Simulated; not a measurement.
# Ca (Fm-3m): ballistic conductance

Wanted: the ballistic conductance of Ca (Fm-3m) along low-index directions, as a figure of merit for narrow wires.

Program: an electronic-structure code. Level of theory: plane-wave DFT, PBE, PAW files; ballistic transport by layer matching (Landauer), zero bias. Results are calculated unless marked as measured.

## (1) Starting point

It takes space group Fm-3m (No. 225, cubic). The conventional cell has a = 5.588 Å, b = 5.588 Å, c = 5.588 Å, α = 90.00°, β = 90.00°, γ = 90.00°. Nearest to Ca lie 12 Ca at 3.95 Å.

## (2) Ground state

A single point of the primitive cell comes first: the pressure and the density of states show where the cell and the Fermi level stand, and the states by energy give velocity sums over the whole Fermi surface.

input.yaml reads:

```yaml
crystal:
  lattice:
    - [0.0, 2.7942, 2.7942]
    - [2.7942, 0.0, 2.7942]
    - [2.7942, 2.7942, 0.0]
  atoms:
    - { symbol: Ca, position: [0.0, 0.0, 0.0] }
hamiltonian:
  xc: pbe
scf:
  occupations: { method: fermi_dirac, width: 0.05 }
kpoints:
  mp_grid: { grid: [13, 13, 13] }
output:
  states_by_energy: { minimum_broadening: 0.025 }
  dos: { projected: false, e_range: [-8, 6], de: 0.05 }
  forces: true
  stress: true
  write_potential: true
  write_density: true
  volumetric_format: npy
  elf: true
```

Run with:

```console
$ dft run input.yaml --threads 4 --pin off --max-ram 15360MiB --backend cpu --events-out ev --progress --plain --runs-dir out
```

Numbers of over 12 decimals in the logs are rounded to 6 here.

The program printed:

```text
Engine: dft, aarch64-unknown-linux-gnu
Pseudopotentials: kind: paw
Pseudopotential: Ca, paw, valence charge 10, recommended cutoff 420 eV (normal), Ca.paw
Functional definition: PBE
  parameter kappa = 0.804
  parameter beta = 0.066725
  exchange = pbe_x(kappa = kappa, mu = beta*pi^2/3)
  correlation = pbe_c(beta = beta)
Crystal: 1 atoms, lattice volume = 43.632 Å³
Basis set: ecut = 420 eV, 869 PW (Γ), exchange–correlation on 54×54×54 points (8 copies of the dense FFT grid, shifted against one another)
Bands: 9, of which v1, the nominal top of the filled ones, is band 5 counted from 1 (4 counted from 0)
Symmetry: 48 space group operations
Space group: Fm-3m (ITA 225), of the structure as read, at distance tolerance 3.5e-5 Å
k-points: 84 of 2197
Non-local potential: Ca, projectors of the file, l = 0: 3, l = 1: 2, l = 2: 2
PAW form: soft (Blöchl's): semilocal exchange-correlation on the pseudo side does not see the compensation charge
PAW one-centre angular grid: Ca, 110 points (default); XC on 64 Gauss nodes
Initial density: superposition of atomic densities (neutral atoms: chi_scale 0, normalization atom), corrected by the library's trained network
Initial wavefunctions: pseudopotential atomic-orbital guess
Functional: x = pbe(κ = 0.804, μ = 0.219515), c = pbe(β = 0.066725)
SCF iter   1: F=—  HF=-1816.862674 eV  |F-HF|=—  |Δ(HF+E_count)|=         —  Δρ=8.67e-4  dr2=4.59e-4  ethr=1.77e-3  ⟨swp⟩=5.9  Hψ=6240  notcnv=0
preconditioner: auto → none  [metal: Δε(μ)=0.030 eV  Ē_g=3.485 eV  σ=0.050 eV  W_gap=0.15  n_scr=8 (ndim 8)  ℏωp=8.0 eV  f_vac=0.000  D(μ)=1.45/eV (n_scr^D=14)  sad-step TF]
SCF iter   2: F=—  HF=-1816.862808 eV  |F-HF|=—  |Δ(HF+E_count)|=   1.33e-4  Δρ=5.19e-4  dr2=1.63e-4  ethr=4.59e-6  ⟨swp⟩=2.4  Hψ=1801  notcnv=0
SCF iter   3: F=—  HF=-1816.862861 eV  |F-HF|=—  |Δ(HF+E_count)|=   5.26e-5  Δρ=1.76e-4  dr2=2.43e-5  ethr=1.63e-6  ⟨swp⟩=1.2  Hψ=778  notcnv=0
SCF iter   4: F=—  HF=-1816.862851 eV  |F-HF|=—  |Δ(HF+E_count)|=   9.36e-6  Δρ=5.95e-5  dr2=2.23e-6  ethr=2.43e-7  ⟨swp⟩=2.5  Hψ=1202  notcnv=0
SCF iter   5: F=—  HF=-1816.862851 eV  |F-HF|=—  |Δ(HF+E_count)|=   7.89e-8  Δρ=2.06e-5  dr2=3.98e-7  ethr=2.23e-8  ⟨swp⟩=2.1  Hψ=1164  notcnv=0
SCF iter   6: F=-1816.862851 eV  HF=-1816.862851 eV  |F-HF|=3.12e-8  |Δ(HF+E_count)|=   1.46e-7  Δρ=6.99e-6  dr2=4.52e-8  ethr=1.00e-9  ⟨swp⟩=8.1  Hψ=5026  notcnv=0
SCF 1 converged in 6 iterations: F = -1816.862851 eV  dr2 = 4.52e-8
  greatest PAW one-centre occupation: 0.996 electrons in one spin orbital (limit 2), on the Ca atom at site 0 (counted from 0), in its partial waves of l = 0
NSCF: frozen V_eff on 8 k-points
SCF converged after 6 iterations
Free energy (F): -1816.862851 eV
Harris-Foulkes:  -1816.862851 eV  (|F-HF|=3.12e-8)
Internal energy: -1816.851200 eV  (E = F + TS)
E sigma→0 (E₀):  -1816.857025 eV
Entropy (-TS):   -0.011652 eV (-11.652 meV/atom)
Fermi energy:    4.715282 eV
--- Per-component energies (eV) ---
  E_band       = -178.158464
  E_kinetic    = 275.164760
  E_local      = -858.629836  (includes V_loc(G=0)·N_el)
  E_nonlocal   = 63.604788
  E_hartree    = 287.668558
  E_xc         = -135.745947
  E_vxc        = -169.184101  (∫ρ·V_xc dr)
  E_paw        = -858.222187  (= ΣΔE_a)
  E_vpaw       = -64.445040  (= ΣTr[D̂ρ^β])
  E_aug_tail   = -0.000006  (compensation charges beyond the density's cutoff)
  E_ewald      = -590.691329
  E_smearing   = -0.011652  (= −TS)
  E_closure    = 0.000000  (closes the sum)
  Σ components = -1816.862851   (vs F -1816.862851, Δ=0.00e0)
--- Forces (eV/Å), atoms counted from 1 ---
  atom   1  Ca     0.00000000     0.00000000    -0.00000000
  max |Σ_I F_I| component: 7.81e-32 eV/Å
--- Stress (GPa, compression-positive) ---
       -0.557434       0.000000      -0.000000
        0.000000      -0.557434       0.000000
        0.000000       0.000000      -0.557434
  P = ⅓ Tr σ = -0.5574 GPa (-5.574 kbar)
--- Band table (eV; the first three rows and the last of 84) ---
  k-point 0: bands = ["-37.3937", "-18.3133", "-18.3133", "-18.3133", "0.7527", "7.0033", "7.0033", "7.0033", "8.0286"]
  k-point 1: bands = ["-37.3930", "-18.3204", "-18.3143", "-18.3143", "0.8510", "6.8980", "7.0405", "7.0405", "7.9966"]
  k-point 2: bands = ["-37.3912", "-18.3399", "-18.3170", "-18.3170", "1.1406", "6.6160", "7.1199", "7.1199", "7.9457"]
  k-point 83: bands = ["-37.3785", "-18.3981", "-18.3880", "-18.3573", "4.8436", "5.3865", "5.4203", "7.2713", "8.7897"]
```

Run time: 15 s. Hardware: 4 threads of Arm Neoverse V1, shared host; peak memory 0.69 GiB.

This step gave:

* free energy: -1816.8629 eV
* energy at zero smearing: -1816.8570 eV
* Fermi energy: 4.715 eV
* pressure: -0.5574 GPa

The density of states has structure finer than the step of the table below, so its rows give means over 0.25 eV, whole bins alone (the curve runs from -8 to 1.75 eV). Peaks (eV: height): -0.050: 1.75, 0.600: 3.50, 0.900: 2.96.

Cut short of the highest computed levels, where the bands run out. The density of states by energy, zero at the Fermi level; means over each step:

energy (eV), density of states (states/eV a cell) and a bar:
```
    -4.25       0.00 
    -4.00       0.01 
    -3.75       0.10 #
    -3.50       0.16 ##
    -3.25       0.21 ###
    -3.00       0.26 ###
    -2.75       0.30 ####
    -2.50       0.35 ####
    -2.25       0.39 #####
    -2.00       0.44 ######
    -1.75       0.49 ######
    -1.50       0.56 #######
    -1.25       0.64 ########
    -1.00       0.79 ##########
    -0.75       0.81 ##########
    -0.50       0.89 ###########
    -0.25       0.91 ###########
     0.00       1.29 ################
     0.25       1.08 ##############
     0.50       2.11 ###########################
     0.75       2.35 ##############################
     1.00       2.37 ##############################
     1.25       1.81 #######################
     1.50       1.56 ####################
```

ELF in the ac plane of the conventional cell at fractional y = 0.000, with atoms of Ca within 0.2 Å of it. It is the smooth field of the valence electrons, not physical close to the nuclei.

Ten even steps from '_' (0.08) to '@' (0.85), each cell a mean:
```
@@@@**__..**######**--__--%%@@
@@##::__::**********==____++%%
::..__..--==--------==::____::
__..::--::__________..--::..__
++++++--____--++==..__..==++++
####**::__==@@@@@@##..__==**##
####++..__##@@@@@@@@--__--####
####++..__**@@@@@@%%::__==####
****++::__::##@@%%++____==****
----==--..__..::..____::====--
______::--::..____..::--..____
++--____--++++++++++==..__..++
@@@@==__::**######**==__..##@@
@@@@##__..++######**--__--@@@@
```
Columns run along a (5.6 Å), rows up along c (5.6 Å), edges of the conventional cell, whose origin can differ from the input's. Atoms in or near the plane, at fractional coordinates: Ca at (0.00, 0.00), Ca at (0.50, 0.50).

Electrostatic potential energy in the ac plane of the conventional cell at fractional y = 0.000, with atoms of Ca within 0.2 Å of it. With pseudopotentials it is smooth inside the atoms' cores, unlike the true potential.

Ten even steps from '0' (-60 eV) to '9' (8 eV), each cell a mean:
```
026899999999840
468999999999875
889999999999988
999999999999999
999998777899999
999987423689999
999986100479999
999986201489999
999998645789999
999999888899999
999999999999999
778999999999987
247999999999863
016899999999740
```
Columns run along a (5.6 Å; values clipped at the 3rd and 97th percentile), rows up along c (5.6 Å), edges of the conventional cell, whose origin can differ from the input's. Atoms in or near the plane, at fractional coordinates: Ca at (0.00, 0.00), Ca at (0.50, 0.50).

Valence density in the ac plane of the conventional cell at fractional y = 0.000, with atoms of Ca within 0.2 Å of it. It is the smooth field of the valence electrons, not physical close to the nuclei.

Ten even steps from '_' (0.0 e/Å³) to '@' (6.4 e/Å³), each cell a mean:
```
%%==..____________________::##
--..________________________::
______________________________
______________________________
______________________________
____________--++==..__________
__________..**@@%%--__________
__________..++%%##::__________
____________..--::____________
______________________________
______________________________
______________________________
++::______________________..==
@@++..____________________--%%
```
Columns run along a (5.6 Å), rows up along c (5.6 Å), edges of the conventional cell, whose origin can differ from the input's. Atoms in or near the plane, at fractional coordinates: Ca at (0.00, 0.00), Ca at (0.50, 0.50).

The pressure of -0.56 GPa shows that this functional would shrink the cell, by an amount that the stiffness sets; the lattice is kept as given.

## (3) Current along the normal of (100)

The cell is set up so that its first two vectors span the (100) plane. A perfect crystal passes every channel, so the count of right-moving states at the Fermi level is the result. The mesh across the current, 18×18, is finer than the density's, because channels open and close sharply across the zone. Energies from -0.27 to 0.27 eV in steps of 0.036 eV cover the slope of the Fermi function at 300 K, so the program can form a conductance.

System of this step: Ca. Symmetry: Fm-3m, No. 225, cubic system. The conventional cell has a = 5.588 Å, b = 5.588 Å, c = 5.588 Å, α = 90.00°, β = 90.00°, γ = 90.00°. Ca has 12 Ca at 3.95 Å nearest. built on the (1 0 0) plane.

input.yaml reads:

```yaml
crystal:
  lattice:
    - [3.951595536, 0.0, 0.0]
    - [0.0, 3.951595536, 0.0]
    - [0.0, 0.0, 5.5884]
  atoms:
    - { symbol: Ca, position: [0.0, 0.0, 0.0] }
    - { symbol: Ca, position: [0.5, 0.5, 0.5] }
hamiltonian:
  xc: pbe
scf:
  occupations: { method: fermi_dirac, width: 0.05 }
kpoints:
  mp_grid: { grid: [10, 10, 7] }
output:
  transmission:
    leads: [[0, 0]]
    kmesh: [18, 18]
    e_range: [-0.27, 0.27]
    de: 0.036
```

The program printed:

```text
[...]
Crystal: 2 atoms, lattice volume = 87.263 Å³
Basis set: ecut = 420 eV, 1715 PW (Γ)
Bands: 14, of which v1, the nominal top of the filled ones, is band 10 counted from 1 (9 counted from 0)
Symmetry: 32 space group operations
[...]
k-points: 84 of 700
[...]
SCF iter   1: F=—  HF=-3633.725868 eV  |F-HF|=—  |Δ(HF+E_count)|=         —  Δρ=9.08e-4  dr2=1.04e-3  ethr=1.77e-3  ⟨swp⟩=7.2  Hψ=7699  notcnv=0
[...]
SCF iter   6: F=-3633.726772 eV  HF=-3633.726772 eV  |F-HF|=4.38e-9  |Δ(HF+E_count)|=   5.05e-8  Δρ=2.45e-6  dr2=4.03e-9  ethr=5.00e-10  ⟨swp⟩=3.4  Hψ=3969  notcnv=0
SCF 1 converged in 6 iterations: F = -3633.726772 eV  dr2 = 4.03e-9
[...]
transmission: 54 of 495 steps passed
transmission: 99 of 495 steps passed
[...]
transmission: 495 of 495 steps passed
SCF converged after 6 iterations
Free energy (F): -3633.726772 eV
[...]
Internal energy: -3633.704500 eV  (E = F + TS)
E sigma→0 (E₀):  -3633.715636 eV
Entropy (-TS):   -0.022273 eV (-11.136 meV/atom)
Fermi energy:    4.715666 eV
[...]
--- Band table (eV; the first three rows and the last of 84) ---
  k-point 0: bands = [... 6 lower, -18.3157, -18.3143, 0.7525, 4.2933, 5.3078, 5.6206, 7.0019, 7.0023]
  k-point 1: bands = [... 6 lower, -18.3179, -18.3179, 0.8655, 3.9411, 5.3715, 5.8030, 6.8857, 7.0461]
  k-point 2: bands = [... 6 lower, -18.3242, -18.3242, 1.1983, 3.2103, 5.5574, 6.1773, 6.5877, 7.1798]
  k-point 83: bands = [... 6 lower, -18.3600, -18.3600, 4.8866, 4.8866, 5.3643, 5.3643, 5.4295, 5.4295]
--- Transmission ---
  basis      : 137 plane waves across, 9 finite elements along
  points     : 55, standing for a mesh of 18 x 18
  filling    : by the input's occupations and mesh, since the crystals that have channels conduct as metals do. If one of these is a semiconductor, that mesh has misplaced its level
  energies   : 16 from -0.270000 to 0.270000 eV about the Fermi level, 0.036000 eV apart; the leads are filled to 0.000000 eV, and channels, transmission and decay are at 0.018000 eV
  crystal 0  : Ca2, at the sites [0, 0], period 5.5884 Å: whole cells are its period
    offset         : up to 0.0000 Å between an atom of the period and one for which it stands
    filled         : 3.1 meV over the level at which it is neutral
    channels       : 1.240741e0 a spin
    conductance    : 6.3678e14 S/m² at 300 K; may be off by some 0.0 % by where its bands' edges are placed, 3.9 % from the k-mesh, 0.3 % from the distance to neutral
    slowest decay  : 0.0112 /Å at (0.4444, 0.3333)
```

It took 94 s on 4 threads; peak memory 0.41 GiB.

Numbers from this step:

- free energy: -3633.7268 eV
- energy at zero smearing: -3633.7156 eV
- Fermi energy: 4.716 eV
- cell area: 15.62 Å²
- ballistic conductance of the lead: 6.37e14 S/m²
- estimated errors of the lead's conductance: 0, 3.9, 0.3 % (band edges, k-mesh, distance from neutral)
- lead conductance per cell: 1.283 G₀

Per spin. Open channels, zone mean, lead against energy, zero at the Fermi level:

```
energy (eV)  open channels, zone mean, lead
     -0.270                           0.895
     -0.234                           0.846
     -0.198                           0.883
     -0.162                            1.03
     -0.126                            1.20
     -0.090                            1.15
     -0.054                            1.28
     -0.018                            1.41
      0.018                            1.24
      0.054                            1.15
      0.090                           0.981
      0.126                            1.01
      0.162                            1.01
      0.198                           0.957
      0.234                            1.05
      0.270                            1.05
```

Open channels over k1 and k2. At -0.0180 eV from the Fermi level (the log's summary may quote the solved energy on the other side of it).

Ten even steps from '_' (0.00) to '@' (2.00):
```
@@@@@@@@@@@@@@@@@@@@@@@@@@@@@@@@@@@@
@@@@@@@@@@@@@@@@@@@@@@@@@@@@@@@@@@@@
@@@@@@++++++@@@@@@@@@@@@@@++++++@@@@
@@@@@@++++++++++++++++++++++++++@@@@
@@@@@@++++++++++++__++++++++++++@@@@
@@@@@@@@++++++__________++++++@@@@@@
@@@@@@@@++++______________++++@@@@@@
@@@@@@@@++++______________++++@@@@@@
@@@@@@@@++__________________++@@@@@@
@@@@@@@@++++______________++++@@@@@@
@@@@@@@@++++______________++++@@@@@@
@@@@@@@@++++++__________++++++@@@@@@
@@@@@@++++++++++++__++++++++++++@@@@
@@@@@@++++++++++++++++++++++++++@@@@
@@@@@@++++++@@@@@@@@@@@@@@++++++@@@@
@@@@@@@@@@@@@@@@@@@@@@@@@@@@@@@@@@@@
@@@@@@@@@@@@@@@@@@@@@@@@@@@@@@@@@@@@
@@@@@@@@@@@@@@@@@@@@@@@@@@@@@@@@@@@@
```
Columns: k1 (b1) from -0.5 to 0.444; rows upwards: k2 (b2) from -0.5 to 0.444.

K parallel (0, 0); listed up to 1.5 Å⁻¹. Im kz of the slowest decaying states against energy, zero at the Fermi level:

```csv
energy (eV),decay 1 (Å⁻¹),decay 2 (Å⁻¹),decay 3 (Å⁻¹),decay 4 (Å⁻¹)
-0.270,0.0944,0.569,0.612,1.12
-0.234,0.104,0.558,0.606,1.12
-0.198,0.112,0.546,0.600,1.11
-0.162,0.120,0.534,0.594,1.11
-0.126,0.126,0.522,0.588,1.11
-0.090,0.132,0.510,0.582,1.10
-0.054,0.138,0.497,0.576,1.10
-0.018,0.143,0.483,0.570,1.09
0.018,0.147,0.469,0.563,1.09
0.054,0.151,0.455,0.557,1.08
0.090,0.155,0.440,0.551,1.08
0.126,0.158,0.425,0.544,1.07
0.162,0.160,0.408,0.538,1.07
0.198,0.162,0.391,0.531,1.06
0.234,0.164,0.374,0.525,1.06
0.270,0.166,0.355,0.518,1.05
```

The program's largest error estimate for it is 3.9 %, from the k-mesh.

By hand: G/A = G0 N/A = 7.748×10⁻⁵ S × 1.283 / 15.62×10⁻²⁰ m² = 0.637×10¹⁵ S/m², with N the thermal mean of the channels per spin.

(Continued in part 2 of 3.)

[Logs are printed without paths, hosts, clocks, repeated set-up lines and the standing remarks that a program may print on its own settings, such as how far it seeks lower states.]

[Hosts, paths, dates, database ids (printed as entryN), source tags and the programs' standing remarks are cut or masked in the printed files.]
